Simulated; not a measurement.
**NMR shift of metallic Ag (Silver) from a Zeeman field**

Wanted: spin susceptibility and spin part of the Knight shift of Ag (Silver), from the response to a Zeeman field.

Main program and level: unnamed code; DFT, PBE, plane-wave PAW, default files (PAW set soft_2), collinear spin, scalar-relativistic.

## Step 1: Set-up

It takes space group Fm-3m (No. 225, cubic). The conventional cell has a = 4.085 Å, b = 4.085 Å, c = 4.085 Å, α = 90.00°, β = 90.00°, γ = 90.00°. Ag has 12 Ag at 2.89 Å nearest.

The cell is an entry of the Crystallography Open Database; it need not be the form that is stable at ambient conditions.

## Step 2: The crystal in a Zeeman field

A field acting on the spins alone polarises the electrons at the Fermi level, and through exchange the cores. The spin density that this leaves at a nucleus gives the contact field (2μ₀/3) μB ρ_s, and its ratio to B is the isotropic contact shift K; the spin-dipolar anisotropy is not included. The field, 400 T, is far above laboratory fields so that the moment stands clear of numerical noise; it splits the spins by 46 meV, against a smearing of 50 meV. The net moment comes from states near the Fermi level, so the mesh must be dense.

input.yaml reads:

```yaml
crystal:
  lattice:
    - [0.0, 2.04275, 2.04275]
    - [2.04275, 0.0, 2.04275]
    - [2.04275, 2.04275, 0.0]
  atoms:
    - { symbol: Ag, position: [0.0, 0.0, 0.0] }
kpoints:
  mp_grid: { grid: [27, 27, 27] }
scf:
  lower_state_search: "off"
  occupations: { method: fermi_dirac, width: 0.05 }
  convergence: { dr2_threshold: 1.0e-10 }
hamiltonian:
  xc: pbe
output:
  efg: { contact_densities: true }
  forces: true
  dos: { de: 0.02 }
  write_density: true
  write_potential: true
  elf: true
  volumetric_format: npy
magnetization:
  spin_polarized: true
  magnetic_field: 400
```

Started as:

```console
> dft run input.yaml --threads 2 --pin off --max-ram 4096MiB --backend cpu --events-out ev --progress --plain --runs-dir out
```

Numbers of over 12 decimals in the logs are rounded to 6 here.

Output:

```text
[a pick of lines, long numbers rounded; other set-up, energy and force rows are left out]
Functional definition: PBE
Basis set: ecut = 420 eV, 331 PW (Γ), exchange–correlation on 40×40×40 points (8 copies of the dense FFT grid, shifted against one another)
Symmetry: 48 space group operations
k-points: 560 of 19683
SCF iter   1: F=—  HF=-7590.483532 eV  |F-HF|=—  |Δ(HF+E_count)|=         —  Δρ=4.90e-2 (↑2.98e-2 ↓4.90e-2)  dr2=1.01e0  dr2_m=4.19e-2  M=0.416 μB ∫|m|=0.416 μB  ethr=3.10e-3  ⟨swp⟩=4.2  Hψ=77809  notcnv=0
SCF iter   2: F=—  HF=-7590.757081 eV  |F-HF|=—  |Δ(HF+E_count)|=         —  Δρ=4.75e-2 (↑4.75e-2 ↓2.69e-2)  dr2=9.11e-1  dr2_m=3.75e-2  M=0.059 μB ∫|m|=0.060 μB  β_m=0.30  ethr=3.10e-3  ⟨swp⟩=1.0  Hψ=24653  notcnv=0  defer=1
preconditioner: auto → none  [metal: Δε(μ)=0.013 eV  Ē_g=15.705 eV  σ=0.050 eV  W_gap=0.07  n_scr=8 (ndim 8)  ℏωp=29.8 eV  f_vac=0.000  D(μ)=0.28/eV (n_scr^D=0)  sad-step TF]
SCF iter   3: F=—  HF=-7590.630049 eV  |F-HF|=—  |Δ(HF+E_count)|=         —  Δρ=2.07e-2 (↑2.04e-2 ↓2.07e-2)  dr2=3.27e-1  dr2_m=1.42e-5  M=0.008 μB ∫|m|=0.008 μB  β_m=1.00  ethr=3.10e-3  ⟨swp⟩=5.4  Hψ=67084  notcnv=0  defer=118
SCF iter   4: F=—  HF=-7590.551248 eV  |F-HF|=—  |Δ(HF+E_count)|=   7.88e-2  Δρ=7.86e-3 (↑7.86e-3 ↓7.80e-3)  dr2=2.89e-2  dr2_m=8.05e-7  M=0.008 μB ∫|m|=0.008 μB  β_m=0.30  ethr=1.72e-3  ⟨swp⟩=2.0  Hψ=29283  notcnv=0  defer=329
SCF iter   5: F=—  HF=-7590.545094 eV  |F-HF|=—  |Δ(HF+E_count)|=   6.15e-3  Δρ=4.74e-3 (↑4.74e-3 ↓4.74e-3)  dr2=6.91e-3  dr2_m=5.48e-7  M=0.008 μB ∫|m|=0.008 μB  β_m=0.30  ethr=1.52e-4  ⟨swp⟩=1.0  Hψ=15351  notcnv=0  defer=329
SCF iter   6: F=—  HF=-7590.542910 eV  |F-HF|=—  |Δ(HF+E_count)|=   2.18e-3  Δρ=3.80e-4 (↑3.56e-4 ↓3.80e-4)  dr2=2.53e-5  dr2_m=3.08e-7  M=0.008 μB ∫|m|=0.008 μB  β_m=0.30  ethr=3.64e-5  ⟨swp⟩=2.7  Hψ=27618  notcnv=0  defer=329
SCF iter   7: F=—  HF=-7590.542930 eV  |F-HF|=—  |Δ(HF+E_count)|=   2.07e-5  Δρ=2.53e-4 (↑2.47e-4 ↓2.53e-4)  dr2=9.35e-6  dr2_m=1.68e-7  M=0.008 μB ∫|m|=0.008 μB  β_m=1.00  ethr=1.33e-7  ⟨swp⟩=1.0  Hψ=15351  notcnv=0  defer=329
SCF iter   8: F=—  HF=-7590.542952 eV  |F-HF|=—  |Δ(HF+E_count)|=   2.17e-5  Δρ=1.45e-5 (↑1.44e-5 ↓1.45e-5)  dr2=1.77e-8  dr2_m=6.88e-9  M=0.008 μB ∫|m|=0.008 μB  β_m=1.00  ethr=4.92e-8  ⟨swp⟩=2.0  Hψ=25185  notcnv=0  defer=329
SCF iter   9: F=—  HF=-7590.542949 eV  |F-HF|=—  |Δ(HF+E_count)|=   3.20e-6  Δρ=7.61e-6 (↑6.92e-6 ↓7.61e-6)  dr2=4.78e-9  dr2_m=3.99e-10  M=0.008 μB ∫|m|=0.008 μB  β_m=1.00  ethr=9.33e-11  ⟨swp⟩=2.2  Hψ=25888  notcnv=0  defer=329
SCF iter  10: F=—  HF=-7590.542949 eV  |F-HF|=—  |Δ(HF+E_count)|=  4.47e-10  Δρ=5.22e-7 (↑5.22e-7 ↓4.73e-7)  dr2=4.81e-11  dr2_m=2.04e-11  M=0.008 μB ∫|m|=0.008 μB  β_m=1.00  ethr=2.52e-11  ⟨swp⟩=2.1  Hψ=25558  notcnv=0  defer=329
SCF iter  11: F=—  HF=-7590.542949 eV  |F-HF|=—  |Δ(HF+E_count)|=   1.68e-9  Δρ=2.40e-7 (↑1.83e-7 ↓2.40e-7)  dr2=5.25e-12  dr2_m=4.89e-12  M=0.008 μB ∫|m|=0.008 μB  β_m=0.30  ethr=1.00e-12  ⟨swp⟩=6.2  Hψ=62802  notcnv=0
SCF iter  12: F=—  HF=-7590.542949 eV  |F-HF|=—  |Δ(HF+E_count)|=  9.59e-10  Δρ=3.23e-7 (↑2.41e-7 ↓3.23e-7)  dr2=3.27e-12  dr2_m=1.14e-11  M=0.008 μB ∫|m|=0.008 μB  β_m=0.65  ethr=1.00e-12  ⟨swp⟩=4.4  Hψ=53041  notcnv=0
SCF iter  13: F=-7590.542949 eV  HF=-7590.542949 eV  |F-HF|=2.73e-12  |Δ(HF+E_count)|=   1.03e-9  Δρ=2.48e-7 (↑2.48e-7 ↓1.85e-7)  dr2=6.47e-13  dr2_m=7.31e-12  M=0.008 μB ∫|m|=0.008 μB  β_m=0.82  ethr=1.00e-12  ⟨swp⟩=5.0  Hψ=57701  notcnv=0
SCF iter  14: F=-7590.542949 eV  HF=-7590.542949 eV  |F-HF|=2.73e-12  |Δ(HF+E_count)|=  4.55e-12  Δρ=1.02e-7 (↑3.83e-8 ↓1.02e-7)  dr2=2.76e-12  dr2_m=1.63e-13  M=0.008 μB ∫|m|=0.008 μB  β_m=0.71  ethr=1.00e-12  ⟨swp⟩=3.0  Hψ=54163  notcnv=0
SCF iter  15: F=-7590.542949 eV  HF=-7590.542949 eV  |F-HF|=0.00e0  |Δ(HF+E_count)|=    0.00e0  Δρ=5.32e-8 (↑5.32e-8 ↓1.98e-8)  dr2=7.48e-13  dr2_m=4.51e-14  M=0.008 μB ∫|m|=0.008 μB  β_m=0.58  ethr=1.00e-12  ⟨swp⟩=3.0  Hψ=55067  notcnv=0
SCF iter  16: F=-7590.542949 eV  HF=-7590.542949 eV  |F-HF|=0.00e0  |Δ(HF+E_count)|=    0.00e0  Δρ=2.32e-8 (↑2.32e-8 ↓7.87e-9)  dr2=1.35e-13  dr2_m=9.64e-15  M=0.008 μB ∫|m|=0.008 μB  ethr=1.00e-12  ⟨swp⟩=2.2  Hψ=46388  notcnv=0
SCF converged after 16 iterations
Magnetization: 0.0084 μB (9.5042 up, 9.4958 down)
Absolute magnetization: 0.0084 μB (∫|ρ↑−ρ↓|, with the PAW one-centre terms)
Per-site moments (μB) at R_I (Å): [(0.00493779, 1.191665)]
Free energy (F): -7590.542949 eV
Fermi energy:    17.385884 eV
--- Forces (eV/Å), atoms counted from 1 ---
--- PAW observables at the nuclei: V_zz in 10²¹ V/m², potentials from the cell's mean, atoms counted from 1 ---
  atom   1  Ag V_zz =    -0.000000   η = 0.0000   by run symmetry: forbidden
            electrostatic potential = -7483.155275 V   contact ρ = 948414.840335 e/Å³   contact ρ_s (e/Å³): all electrons +0.232505, valence +0.235203
--- Band table (eV; the first three rows and the last of 1120) ---
  k-point 0 ↑: bands = ["-74.6208", "-38.0119", "-38.0119", "-38.0119", "9.5579", "12.5574", "12.5574", "12.5574", "13.5968", "13.5968", "33.2259", "36.8079", "36.8079", "36.8079"]
  k-point 1 ↑: bands = ["-74.6206", "-38.0142", "-38.0123", "-38.0123", "9.6012", "12.5470", "12.5697", "12.5697", "13.5919", "13.5919", "33.2402", "36.4123", "36.8283", "36.8283"]
  k-point 2 ↑: bands = ["-74.6199", "-38.0207", "-38.0133", "-38.0133", "9.7292", "12.5186", "12.6044", "12.6044", "13.5792", "13.5792", "33.2450", "35.5100", "36.8850", "36.8850"]
  k-point 559 ↓: bands = ["-74.5496", "-38.0757", "-38.0710", "-38.0269", "11.7173", "12.2431", "12.4207", "13.6554", "14.6442", "23.1482", "23.2890", "24.5439", "25.7538", "39.4480"]
```

Wall time 32 s (2 threads of Arm Neoverse N1, shared host); peak memory 0.5 GiB.

The moment is 0.00837 μB a cell, a spin susceptibility of 11.7 × 10⁻⁶ emu per mole of atoms. With 7.769 T for 1 e/Å³:

```csv
site,nucleus,contact shift (ppm),from valence states,rest (mostly cores)
Ag,109Ag,4520,4570,-52
```

The split depends on the files: semicore shells that they treat as valence count in the first part.

## Step 3: Is the response linear?

The shift is a ratio that holds only while the moment grows in step with the field, so the field is doubled.

input.yaml, as its differences from that of step 2:

```diff
@@ -18,9 +18,4 @@
   forces: true
-  dos: { de: 0.02 }
-  write_density: true
-  write_potential: true
-  elf: true
-  volumetric_format: npy
 magnetization:
   spin_polarized: true
-  magnetic_field: 400
+  magnetic_field: 800
```

Output:

```text
[a pick of lines, long numbers rounded; other set-up, energy and force rows are left out]
[...]
Basis set: ecut = 420 eV, 331 PW (Γ), exchange–correlation on 40×40×40 points (8 copies of the dense FFT grid, shifted against one another)
Symmetry: 48 space group operations
k-points: 560 of 19683
[...]
SCF converged after 15 iterations
Magnetization: 0.0168 μB (9.5084 up, 9.4916 down)
Absolute magnetization: 0.0168 μB (∫|ρ↑−ρ↓|, with the PAW one-centre terms)
Per-site moments (μB) at R_I (Å): [(0.00992213, 1.191665)]
Free energy (F): -7590.543241 eV
Fermi energy:    17.387929 eV
--- Forces (eV/Å), atoms counted from 1 ---
[...]
atom   1  Ag V_zz =    +0.000000   η = 0.0000   by run symmetry: forbidden
[...]
```

The job ended after 24 s (2 threads; peak memory 0.49 GiB).

The moment goes from 0.00837 to 0.0168 μB, a factor of 2.01, and the shift of Ag from 4520 to 4530 ppm. The response is linear on all sites, to 3 % of the larger of shift and valence part or 3 ppm; the largest move is +14 ppm, on Ag.

## Step 4: How settled the numbers are

Each row names what differs in the settings from the first run, the PAW files staying the same unless named (PBE, default files (PAW set soft_2), mesh 27×27×27, fermi dirac smearing of 0.05 eV, cutoff 420 eV, 400 T). Shifts in ppm; times on 2 threads of Arm Neoverse N1, shared host.

```csv
run,time,χ_s (10⁻⁶ emu/mol),Ag
first run,32 s,11.7,4520
mesh 20×20×20,12 s,6.49,2680
"mesh 28×28×28, volume × 0.960",27 s,7.17,2580
50 T,27 s,11.7,4510
LDA,20 s,11.4,4580
```

## Step 5: Summary of results

```
109Ag contact shift : 4520 ppm
spin susceptibility : 11.7 × 10⁻⁶ emu per mole of atoms
```

The spin part of the Knight shift is 4520 ppm on Ag in the first run. No row of the table has a finer mesh on this cell, so the value may still hold a sampling error; the coarser mesh 20×20×20 differs by -41 % on Ag. Another functional changes the shift of Ag by +1.5 % (LDA). Over the rows of this table on the first cell the shift spans 2680 to 4580 ppm on Ag. 2 further runs of this session (failed, refused or on trial settings) are not shown. The orbital shift is left out; on d- and f-block metals such as Ag it can be large.

[Logs are printed without paths, hosts, clocks, repeated set-up lines and the standing remarks that a program may print on its own settings, such as how far it seeks lower states.]

[Hosts, paths, dates, database ids (printed as entryN), source tags and the programs' standing remarks are cut or masked in the printed files.]
